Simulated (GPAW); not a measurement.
# O K-edge XANES of BaO (P6_3/mmc), part 2 of 3

What does one-electron theory with a core hole give for the O K edge of BaO (P6_3/mmc)?

GPAW 26.7.0; X-ray absorption from dipole matrix elements to empty bands, plane-wave PAW LDA.

So far. Step 2 (Ground state of the crystal): The mesh shows a gap of 2.27 eV, so the hole is first treated in a charged cell, without the excited electron. Step 3 (Spectrum without a core hole, O atom 3): Main maxima below 24 eV (height): 2.8 eV (1.61), 5.2 eV (2.10), 10.7 eV (0.93), 14.5 eV (1.06) and 22.0 eV (0.90). A K edge sees empty p states on the absorber.

**5. Spectrum with FCH, O atom 3**

The holes are 6.6 Å apart. In GPAW the data set carries the hole's charge, so charge=0 means a charged cell and charge=-1 a neutral one. The excited electron is left out and a uniform background balances the charge. After the field has converged, empty bands are computed with the density fixed and the dipole matrix elements are summed.

xas.py reads:

```python
import numpy as np
from ase import Atoms
from ase.parallel import parprint, paropen
from gpaw import GPAW, PW, FermiDirac, Mixer, MixerDif, setup_paths
from gpaw.test import gen
setup_paths.insert(0, '.')
gen('O', name='fch1s', xcname='LDA', corehole=(1, 0, 1), write_xml=True)
from gpaw.mpi import world
world.barrier()

atoms = Atoms('Ba6O6',
    cell=[[0, 6.61406717, 0],
     [-5.72795019, 3.30703359, 0],
     [0, 0, 6.65419919]],
    scaled_positions=[[0.33333333, 0.66666667, 0.75],
     [0.66666667, 0, 0.75],
     [0, 0.33333333, 0.75],
     [0.33333333, 0, 0.25],
     [0.66666667, 0.33333333, 0.25],
     [0, 0.66666667, 0.25],
     [0, 0, 0],
     [0.33333333, 0.33333333, 0],
     [0.66666667, 0.66666667, 0],
     [0, 0, 0.5],
     [0.33333333, 0.33333333, 0.5],
     [0.66666667, 0.66666667, 0.5]],
    pbc=True)
atoms.calc = calc = GPAW(legacy_gpaw=True, mode=PW(500), xc='LDA', setups={6: 'fch1s'},
    kpts={'size': (3, 3, 3), 'gamma': True}, occupations=FermiDirac(0.02),
    charge=0, mixer=Mixer(0.1, 5, 50), maxiter=150,
    convergence={'density': 0.0001}, txt='scf.txt')
energy = atoms.get_potential_energy() + calc.get_reference_energy()
ef = calc.get_fermi_level()
out = dict(energy=energy, fermi=ef, forces=atoms.get_forces().tolist())
parprint(f'all-electron energy {energy:.4f} eV, Fermi level {ef:.4f} eV')
ev = np.array([[calc.get_eigenvalues(k, s) for k in range(len(calc.get_ibz_k_points()))] for s in range(calc.get_number_of_spins())])
out['homo'], out['lumo'], out['counts'] = ev[ev < ef].max(), ev[ev > ef].min(), sorted(set((ev < ef).sum((0, 2)).tolist()))
out['filled'] = (ev[:, 0] < ef).sum(1).tolist()

from ase.units import Ha
from gpaw.xas import dipole_matrix_elements
nb = int(calc.get_number_of_electrons() / 2) + 153
top, nb = nb, nb + 8 + nb // 12
nscf = calc.fixed_density(kpts={'size': (4, 4, 3), 'gamma': True}, nbands=nb,
    convergence={'bands': top, 'eigenstates': 1e-5}, maxiter=60, txt='nscf.txt')
cell = atoms.cell.array
ops = [cell.T @ U.T @ np.linalg.inv(cell.T) for U in nscf.wfs.kd.symmetry.op_scc]
filled = [48]  # bands filled in the ground state, by spin
E = np.arange(-6, 34, 0.1)
fwhm = np.interp(E, [4, 25], [0.9, 3.5])
Y, X, zero, highest = 0, 0, 1e9, 1e9
for spin in range(nscf.get_number_of_spins()):
    wfs = nscf.wfs
    A = dipole_matrix_elements(wfs.setups[6])
    eps = np.zeros((wfs.kd.nibzkpts, nb))
    d = np.zeros((3, A.shape[1], wfs.kd.nibzkpts, nb), complex)
    for kpt in wfs.kpt_u:
        if kpt.s == spin and 6 in kpt.P_ani:
            eps[kpt.k] = kpt.eps_n * Ha
            d[:, :, kpt.k] = (kpt.weight * wfs.nspins / 2) ** 0.5 * np.inner(A, kpt.P_ani[6])
    world.sum(eps)
    world.sum(d)
    T = np.einsum('amkn,bmkn->abkn', d, d.conj()).real
    T = sum(np.einsum('ai,ijkn,bj->abkn', R, T, R) for R in ops) / len(ops)
    empty = np.ones_like(eps, bool) & (np.arange(nb) >= filled[spin])
    zero, highest = min(zero, eps[empty].min()), min(highest, eps[:, top - 1].min())
    lines = [(eps, T, empty)] if spin == 0 else lines + [(eps, T, empty)]
for eps, T, empty in lines:
    f = np.einsum('aakn->akn', T).reshape(3, -1)
    x = eps.ravel() - zero
    w = np.interp(x, E, fwhm) / 2.35482
    g = np.exp(-0.5 * ((E[:, None] - x) / w) ** 2) / (w * (2 * np.pi) ** 0.5)
    Y = Y + (f * empty.ravel()) @ g.T
    X = X + (f * ~empty.ravel()) @ g.T
out.update(E=E.round(2).tolist(), xas=Y.tolist(), xes=X.tolist(), zero=zero, valid=highest - zero, nk=len(eps), nb=nb)
for i in range(0, len(E), 10):
    parprint(f'{E[i]:7.2f}', *(f'{v:10.3e}' for v in Y[:, i]))
import json
with paropen('out.json', 'w') as f:
    json.dump(out, f)
```

On the command line:

```console
$ OMP_NUM_THREADS=1 mpirun -n 2 gpaw python xas.py
```

Numbers of over 12 decimals in the logs are rounded to 6 here.

Output:

```text
Input parameters:
  convergence: {density: 0.0001}
  kpts: {gamma: True,
         size: (3, 3, 3)}
  maxiter: 150
  mixer: {backend: pulay,
          beta: 0.1,
          method: separate,
          nmaxold: 5,
          weight: 50}
  mode: {ecut: 500.0,
         name: pw}
  occupations: {fixmagmom: False,
                name: fermi-dirac,
                width: 0.02}
  setups: {6: fch1s}

Initialize ...

[... PAW data sets ...]

Reference energy: -1338263.423000  # eV

Spin-paired calculation

[... convergence settings ...]
Symmetries present (total): 2
  [... symmetry matrices ...]

27 k-points: 3 x 3 x 3 Monkhorst-Pack grid
14 k-points in the irreducible part of the Brillouin zone
       k-points in crystal coordinates                weights
   0:     0.00000000    0.00000000    0.00000000          1/27
   1:     0.00000000    0.00000000    0.33333333          2/27
   2:     0.00000000    0.33333333   -0.33333333          2/27
   3:     0.00000000    0.33333333    0.00000000          2/27
   4:     0.00000000    0.33333333    0.33333333          2/27
   5:     0.33333333   -0.33333333   -0.33333333          2/27
   6:     0.33333333   -0.33333333    0.00000000          2/27
   7:     0.33333333   -0.33333333    0.33333333          2/27
   8:     0.33333333    0.00000000   -0.33333333          2/27
   9:     0.33333333    0.00000000    0.00000000          2/27
          ...
  13:     0.33333333    0.33333333    0.33333333          2/27

Wave functions: Plane wave expansion
  Cutoff energy: 500.000 eV
  Number of coefficients (min, max): 6337, 6444
  Pulay-stress correction: 0.000000 eV/Ang^3 (de/decut=0.000000)
  Using FFTW library
  Wavefunction extrapolation:
    Improved wavefunction reuse through dual PAW basis

Occupation numbers: Fermi-Dirac:
  width: 0.0200  # eV

Eigensolver
   Davidson(niter=2)

Densities:
  Coarse grid: 35*35*35 grid
  Fine grid: 70*70*70 grid
  Total Charge: 1.000000

Density mixing:
  Method: separate
  Backend: pulay
  Linear mixing parameter: 0.1
  old densities: 5
  Width of damping distribution: 1.1
  Damping of long wavelength oscillations: 50

[... Hamiltonian set-up ...]
Number of atoms: 12
Number of atomic orbitals: 54
Number of bands in calculation: 54
Number of valence electrons: 96
Bands to converge: occupied

... initialized

Initializing position-dependent things.

Density initialized from atomic densities
Creating initial wave functions:
  54 bands from LCAO basis set

          Ba       Ba
            O
             Ba
              O
               Ba
            O   O
         Ba       Ba
              O

                O

Atomic positions and initial magnetic moments

Positions:
   0 Ba    -3.818633    4.409378    4.990649    ( 0.0000,  0.0000,  0.0000)
   1 Ba     0.000000    4.409378    4.990649    ( 0.0000,  0.0000,  0.0000)
   2 Ba    -1.909317    1.102345    4.990649    ( 0.0000,  0.0000,  0.0000)
   3 Ba     0.000000    2.204689    1.663550    ( 0.0000,  0.0000,  0.0000)
   4 Ba    -1.909317    5.511723    1.663550    ( 0.0000,  0.0000,  0.0000)
   5 Ba    -3.818633    2.204689    1.663550    ( 0.0000,  0.0000,  0.0000)
   6 O      0.000000    0.000000    0.000000    ( 0.0000,  0.0000,  0.0000)
   7 O     -1.909317    3.307034    0.000000    ( 0.0000,  0.0000,  0.0000)
   8 O     -3.818633    6.614067    0.000000    ( 0.0000,  0.0000,  0.0000)
   9 O      0.000000    0.000000    3.327100    ( 0.0000,  0.0000,  0.0000)
  10 O     -1.909317    3.307034    3.327100    ( 0.0000,  0.0000,  0.0000)
  11 O     -3.818633    6.614067    3.327100    ( 0.0000,  0.0000,  0.0000)

Unit cell:
           periodic     x           y           z      points  spacing
  1. axis:    yes    0.000000    6.614067    0.000000    35     0.1637
  2. axis:    yes   -5.727950    3.307034    0.000000    35     0.1637
  3. axis:    yes    0.000000    0.000000    6.654199    35     0.1901

  Lengths:   6.614067   6.614067   6.654199
  Angles:   90.000000  90.000000  60.000000

Effective grid spacing dv^(1/3) = 0.1805

iter:   1  -126.143517
iter:   2  -115.656293   -0.68  -0.83
iter:   3  -105.721451   -0.53  -0.94
iter:   4  -104.525622   -1.66  -1.22
iter:   5  -104.208835   -1.82  -1.40
iter:   6  -104.743506   -1.19  -1.66
iter:   7  -103.954165   -1.65  -1.60
iter:   8  -103.951094   -2.92  -2.18
iter:   9  -103.947843c  -3.27  -2.27
iter:  10  -103.947593c  -3.37  -2.51
iter:  11  -103.946458c  -4.24  -2.73
iter:  12  -103.946493c  -4.92  -2.77
iter:  13  -103.946597c  -4.55  -2.87
iter:  14  -103.946860c  -4.49  -3.15
iter:  15  -103.946560c  -5.52  -3.12
iter:  16  -103.946508c  -4.87  -3.36
iter:  17  -103.946462c  -5.57  -3.71
iter:  18  -103.946458c  -6.66  -4.06c
iter:  19  -103.946458c  -7.46c -4.50c

Converged after 19 iterations.

Dipole moment: (0.000000, 0.000000, 0.000000) |e|*Ang

Energy contributions relative to reference atoms: (reference = -1338263.423000)

Kinetic:        +22.858221
Potential:      -34.025141
External:        +0.000000
XC:             -92.635179
Entropy (-ST):   -0.000000
Local:           -0.144358
SIC:             +0.000000
--------------------------
Free energy:   -103.946458
Extrapolated:  -103.946458

Showing only first 2 kpts
 Kpt  Band  Eigenvalues  Occupancy
  0    46      6.45519    2.00000
  0    47      7.00095    2.00000
  0    48      9.84291    0.00000
  0    49     10.68473    0.00000

  1    46      6.89930    2.00000
  1    47      6.89930    2.00000
  1    48     10.48745    0.00000
[...]
Fermi level: 8.23721

Gap: 2.546 eV
Transition (v -> c):
  (s=0, k=0, n=47, [0.00, 0.00, 0.00]) -> (s=0, k=6, n=48, [0.33, -0.33, 0.00])
Direct/indirect transitions are different
Direct gap: 2.627 eV
Transition at: (s=0, k=6, n=47, [0.33, -0.33, 0.00])

Forces in eV/Ang:
  0 Ba    0.44212    0.25526   -0.51582
  1 Ba   -0.00000   -0.51049   -0.51605
  2 Ba   -0.44210    0.25524   -0.51605
  3 Ba    0.00000    0.51049    0.51605
  4 Ba   -0.44212   -0.25526    0.51582
  5 Ba    0.44210   -0.25524    0.51605
  6 O     0.00000    0.00000    0.00000
  7 O    -0.00007    0.00011    0.00000
  8 O     0.00007   -0.00011   -0.00000
  9 O     0.00000    0.00000    0.00000
 10 O    -0.00007    0.00012    0.00000
 11 O     0.00007   -0.00012   -0.00000
Scalar-relativistic atomic LDA calculation for O (Oxygen, Z=8)
Core hole in 1s state (1s occupation: 1.0)
300 radial gridpoints.
|------------------------------------------------|
|------------------------------------------------|
[... the atom generator's iteration count ...]

Energy contributions:
-------------------------
Kinetic:      +54.046737
XC:            -5.876031
Potential:   -102.458324
-------------------------
Total:        -54.287618

state      eigenvalue         ekin         rmax
-----------------------------------------------
1s^1.0 :   -21.731873    30.611423        0.127
2s^2.0 :    -1.594915     4.066245        0.801
2p^4.0 :    -1.067100     3.825706        0.682
-----------------------------------------------
(units: Bohr and Hartree)

Generating PAW setup
Kinetic energy of the core from tauc = 30.636371
Cutoffs:
rc(s)=1.300
rc(p)=1.130
rc(d)=1.170
rc(vbar)=1.300
rc(comp)=1.260
rc(nct)=1.300

Kinetic energy of the core states: 30.611423
Charge: 1.0
Core electrons: 1.0
Valence electrons: 6.0
Pseudo-core charge: 0.000198
Shape function alpha=6.299
Pseudo-electron charge 5.280306
state    eigenvalue         norm
--------------------------------
2s(2) :    -1.594915     1.065643
*s    :    -0.594915
2p(4) :    -1.067100     0.787205
*p    :    -0.067100
*d    :     0.000000
--------------------------------

Diagonalizing with gridspacing h=0.050

state   all-electron     PAW
-------------------------------
2s:      -1.594915    -1.596334
2p:      -1.067100    -1.073375
*d:                   -0.060686
*f:                   -0.013559
-------------------------------
all-electron energy -1338367.3695 eV, Fermi level 8.2372 eV
[...]
31.00  4.656e-05  4.656e-05  4.445e-05
  32.00  4.919e-05  4.920e-05  4.006e-05
  33.00  5.252e-05  5.257e-05  3.962e-05
```

The job ended after 19 min (2 MPI ranks of Arm Neoverse N1, shared host; peak memory 0.75 GiB; 38 min of CPU time).

The O K spectrum, O atom 3, full core hole (charged cell) (energy from the lowest empty level; intensity scaled to a mean of 1 over the first 20 eV; polarised curves are means over the symmetry-equivalent atoms):

| E (eV) | isotropic | ε ⊥ c | ε ∥ c |
| --- | --- | --- | --- |
| -2.0 | 0.00 | 0.00 | 0.00 |
| -1.0 | 0.00 | 0.00 | 0.00 |
| 0.0 | 0.03 | 0.01 | 0.08 |
| 1.0 | 0.51 | 0.26 | 1.01 |
| 2.0 | 1.75 | 2.07 | 1.10 |
| 3.0 | 1.61 | 2.00 | 0.84 |
| 4.0 | 1.73 | 1.58 | 2.02 |
| 5.0 | 1.67 | 1.66 | 1.69 |
| 6.0 | 1.12 | 0.97 | 1.41 |
| 7.0 | 0.78 | 0.63 | 1.09 |
| 8.0 | 0.54 | 0.40 | 0.83 |
| 9.0 | 0.75 | 0.68 | 0.89 |
| 10.0 | 0.90 | 0.97 | 0.75 |
| 11.0 | 0.93 | 0.98 | 0.81 |
| 12.0 | 0.86 | 0.90 | 0.80 |
| 13.0 | 0.95 | 1.00 | 0.86 |
| 14.0 | 1.09 | 1.11 | 1.06 |
| 15.0 | 0.97 | 0.99 | 0.93 |
| 16.0 | 0.91 | 0.94 | 0.85 |
| 17.0 | 0.91 | 0.98 | 0.77 |
| 18.0 | 0.77 | 0.86 | 0.59 |
| 19.0 | 0.73 | 0.78 | 0.64 |
| 20.0 | 0.89 | 0.87 | 0.92 |
| 21.0 | 1.03 | 0.97 | 1.17 |
| 22.0 | 1.02 | 0.95 | 1.16 |
| 23.0 | 0.89 | 0.86 | 0.94 |
| 24.0 | 0.77 | 0.79 | 0.75 |
| 25.0 | 0.72 | 0.73 | 0.70 |
| 26.0 | 0.71 | 0.68 | 0.77 |
| 27.0 | 0.73 | 0.66 | 0.88 |
| 28.0 | 0.77 | 0.68 | 0.96 |
| 29.0 | 0.79 | 0.71 | 0.95 |
| 30.0 | 0.77 | 0.74 | 0.84 |

Main maxima below 24 eV (height): 2.4 eV (1.96), 4.5 eV (1.81), 10.7 eV (0.93), 14.0 eV (1.09) and 21.4 eV (1.05). 

The hole costs E(hole) − E(ground) = 524.02 eV, and the lowest empty level of the hole cell on the spectrum's mesh lies at 9.29 eV, which puts the zero at 533.31 eV. One term is added: -8.83 eV, since the hole is spin-paired here and a spin-polarised one costs that much less in the free atom (computed apart). The photon energy is then 524.48 eV. The functional and the charged cell's background leave an error in such absolute values: in the free atom LDA prices this hole 4.1 eV below PBE (computed apart), and PBE is itself good to a few eV.

**6. Cell without a hole, the energy reference**

The cell and mesh change for the next run, so it gets a reference energy of its own.

scf.py reads:

```python
import numpy as np
from ase import Atoms
from ase.parallel import parprint, paropen
from gpaw import GPAW, PW, FermiDirac, Mixer, MixerDif, setup_paths
from gpaw.test import gen
setup_paths.insert(0, '.')
gen('O', name='nch1s', xcname='LDA', corehole=(1, 0, 0), write_xml=True)
from gpaw.mpi import world
world.barrier()

atoms = Atoms('Ba2O2',
    cell=[[1.90931673, -3.30703359, 0],
     [-1.90931673, -3.30703359, 0],
     [0, 0, -6.65419919]],
    scaled_positions=[[0.33333333, 0.33333333, 0.25],
     [0.66666667, 0.66666667, 0.75],
     [0, 0, 0],
     [0, 0, 0.5]],
    pbc=True)
atoms.calc = calc = GPAW(legacy_gpaw=True, mode=PW(500), xc='LDA', setups={2: 'nch1s'},
    kpts={'size': (5, 5, 3), 'gamma': True}, occupations=FermiDirac(0.02),
    charge=0, mixer=Mixer(0.1, 5, 50), maxiter=150,
    convergence={'density': 0.0001}, txt='scf.txt')
energy = atoms.get_potential_energy() + calc.get_reference_energy()
ef = calc.get_fermi_level()
out = dict(energy=energy, fermi=ef, forces=atoms.get_forces().tolist())
parprint(f'all-electron energy {energy:.4f} eV, Fermi level {ef:.4f} eV')
ev = np.array([[calc.get_eigenvalues(k, s) for k in range(len(calc.get_ibz_k_points()))] for s in range(calc.get_number_of_spins())])
out['homo'], out['lumo'], out['counts'] = ev[ev < ef].max(), ev[ev > ef].min(), sorted(set((ev < ef).sum((0, 2)).tolist()))
out['filled'] = (ev[:, 0] < ef).sum(1).tolist()
import json
with paropen('out.json', 'w') as f:
    json.dump(out, f)
```

On the command line:

```console
$ OMP_NUM_THREADS=1 mpirun -n 2 gpaw python scf.py
```

Output:

```text
Input parameters:
  convergence: {density: 0.0001}
  kpts: {gamma: True,
         size: (5, 5, 3)}
  maxiter: 150
  mixer: {backend: pulay,
          beta: 0.1,
          method: separate,
          nmaxold: 5,
          weight: 50}
  mode: {ecut: 500.0,
         name: pw}
  occupations: {fixmagmom: False,
                name: fermi-dirac,
                width: 0.02}
  setups: {2: nch1s}

Initialize ...

[...]
2s(2) :    -0.872866     1.079797
*s    :     0.127134
2p(4) :    -0.337925     0.876472
*p    :     0.662075
*d    :     0.000000
--------------------------------

Diagonalizing with gridspacing h=0.050

state   all-electron     PAW
-------------------------------
2s:      -0.872866    -0.873954
2p:      -0.337925    -0.341740
*d:                    0.050276
*f:                    0.077289
-------------------------------
all-electron energy -446297.1280 eV, Fermi level 8.0435 eV
[key lines of the parts left out:]
Converged after 17 iterations.
Dipole moment: (-0.000000, 0.000000, -0.000000) |e|*Ang
Free energy:    -25.764721
Fermi level: 8.04350
```

Elapsed: 17 s, on 2 MPI ranks; peak memory 0.19 GiB; 34 s of CPU time.

**7. Spectrum with FCH, O atom 3**

A smaller cell brings the holes closer; here they are 3.8 Å apart.

Changed against the first core-hole run: supercell atoms from 12 to 4; the field's mesh follows (3×3×3 to 5×5×3).

xas.py, as its differences from that of step 5:

```diff
@@ -10,21 +10,13 @@
 
-atoms = Atoms('Ba6O6',
-    cell=[[0, 6.61406717, 0],
-     [-5.72795019, 3.30703359, 0],
-     [0, 0, 6.65419919]],
-    scaled_positions=[[0.33333333, 0.66666667, 0.75],
-     [0.66666667, 0, 0.75],
-     [0, 0.33333333, 0.75],
-     [0.33333333, 0, 0.25],
-     [0.66666667, 0.33333333, 0.25],
-     [0, 0.66666667, 0.25],
+atoms = Atoms('Ba2O2',
+    cell=[[1.90931673, -3.30703359, 0],
+     [-1.90931673, -3.30703359, 0],
+     [0, 0, -6.65419919]],
+    scaled_positions=[[0.33333333, 0.33333333, 0.25],
+     [0.66666667, 0.66666667, 0.75],
      [0, 0, 0],
-     [0.33333333, 0.33333333, 0],
-     [0.66666667, 0.66666667, 0],
-     [0, 0, 0.5],
-     [0.33333333, 0.33333333, 0.5],
-     [0.66666667, 0.66666667, 0.5]],
+     [0, 0, 0.5]],
     pbc=True)
-atoms.calc = calc = GPAW(legacy_gpaw=True, mode=PW(500), xc='LDA', setups={6: 'fch1s'},
-    kpts={'size': (3, 3, 3), 'gamma': True}, occupations=FermiDirac(0.02),
+atoms.calc = calc = GPAW(legacy_gpaw=True, mode=PW(500), xc='LDA', setups={2: 'fch1s'},
+    kpts={'size': (5, 5, 3), 'gamma': True}, occupations=FermiDirac(0.02),
     charge=0, mixer=Mixer(0.1, 5, 50), maxiter=150,
@@ -41,5 +33,5 @@
 from gpaw.xas import dipole_matrix_elements
-nb = int(calc.get_number_of_electrons() / 2) + 153
+nb = int(calc.get_number_of_electrons() / 2) + 53
 top, nb = nb, nb + 8 + nb // 12
-nscf = calc.fixed_density(kpts={'size': (4, 4, 3), 'gamma': True}, nbands=nb,
+nscf = calc.fixed_density(kpts={'size': (6, 6, 3), 'gamma': True}, nbands=nb,
     convergence={'bands': top, 'eigenstates': 1e-5}, maxiter=60, txt='nscf.txt')
@@ -47,3 +39,3 @@
 ops = [cell.T @ U.T @ np.linalg.inv(cell.T) for U in nscf.wfs.kd.symmetry.op_scc]
-filled = [48]  # bands filled in the ground state, by spin
+filled = [16]  # bands filled in the ground state, by spin
 E = np.arange(-6, 34, 0.1)
@@ -53,3 +45,3 @@
     wfs = nscf.wfs
-    A = dipole_matrix_elements(wfs.setups[6])
+    A = dipole_matrix_elements(wfs.setups[2])
     eps = np.zeros((wfs.kd.nibzkpts, nb))
@@ -57,5 +49,5 @@
     for kpt in wfs.kpt_u:
-        if kpt.s == spin and 6 in kpt.P_ani:
+        if kpt.s == spin and 2 in kpt.P_ani:
             eps[kpt.k] = kpt.eps_n * Ha
-            d[:, :, kpt.k] = (kpt.weight * wfs.nspins / 2) ** 0.5 * np.inner(A, kpt.P_ani[6])
+            d[:, :, kpt.k] = (kpt.weight * wfs.nspins / 2) ** 0.5 * np.inner(A, kpt.P_ani[2])
     world.sum(eps)
```

On the command line:

```console
$ OMP_NUM_THREADS=1 mpirun -n 2 gpaw python xas.py
```

Output:

```text
Input parameters:
  convergence: {density: 0.0001}
  kpts: {gamma: True,
         size: (5, 5, 3)}
  maxiter: 150
  mixer: {backend: pulay,
          beta: 0.1,
          method: separate,
          nmaxold: 5,
          weight: 50}
  mode: {ecut: 500.0,
         name: pw}
  occupations: {fixmagmom: False,
                name: fermi-dirac,
                width: 0.02}
  setups: {2: fch1s}

Initialize ...

[...]
*p    :    -0.067100
*d    :     0.000000
--------------------------------

Diagonalizing with gridspacing h=0.050

state   all-electron     PAW
-------------------------------
2s:      -1.594915    -1.596334
2p:      -1.067100    -1.073375
*d:                   -0.060686
*f:                   -0.013559
-------------------------------
all-electron energy -445773.2789 eV, Fermi level 7.8974 eV
[...]
32.00  4.999e-05  4.999e-05  4.233e-05
  33.00  5.188e-05  5.188e-05  4.187e-05
[key lines of the parts left out:]
Converged after 20 iterations.
Dipole moment: (-0.000000, 0.000000, -0.000000) |e|*Ang
Free energy:    -52.582395
Fermi level: 7.89739
```

Elapsed: 79 s, on 2 MPI ranks; peak memory 0.28 GiB.

These settings depart from the first run's and aren't meant as converged.

The scaled spectrum changes by 15 % r.m.s. Another feature, at 4.8 eV (2.02), becomes the highest below 16 eV; the one at 2.4 eV (1.96) is now at 2.0 eV (1.93).

| E (eV) | first run | this run |
| --- | --- | --- |
| -2.0 | 0.00 | 0.00 |
| -0.5 | 0.00 | 0.00 |
| 1.0 | 0.51 | 0.56 |
| 2.5 | 1.94 | 1.23 |
| 4.0 | 1.73 | 1.86 |
| 5.5 | 1.42 | 1.50 |
| 7.0 | 0.78 | 0.69 |
| 8.5 | 0.61 | 0.67 |
| 10.0 | 0.90 | 0.94 |
| 11.5 | 0.90 | 0.78 |
| 13.0 | 0.95 | 1.03 |
| 14.5 | 1.05 | 1.10 |
| 16.0 | 0.91 | 0.92 |
| 17.5 | 0.84 | 0.81 |
| 19.0 | 0.73 | 0.74 |
| 20.5 | 0.98 | 0.95 |
| 22.0 | 1.02 | 0.98 |
| 23.5 | 0.82 | 0.85 |
| 25.0 | 0.72 | 0.74 |
| 26.5 | 0.72 | 0.68 |
| 28.0 | 0.77 | 0.75 |
| 29.5 | 0.79 | 0.82 |

[end of part 2 of 3]

[Banner, clock and machine lines of the logs are left out without a mark of their own.]

[Logs are printed without paths, hosts, clocks, repeated set-up lines and the standing remarks that a program may print on its own settings, such as how far it seeks lower states.]

[Hosts, paths, dates, database ids (printed as entryN), source tags and the programs' standing remarks are cut or masked in the printed files.]

[Lists of maxima count a maximum above −3 eV only where it reaches 4 % of the highest in the window and stands out from its surroundings by 2 % of it (1.5 % where it reaches 55 %); shoulders and weaker maxima are passed over, and of the rest the first, up to two pre-edge ones and the few strongest are named.]
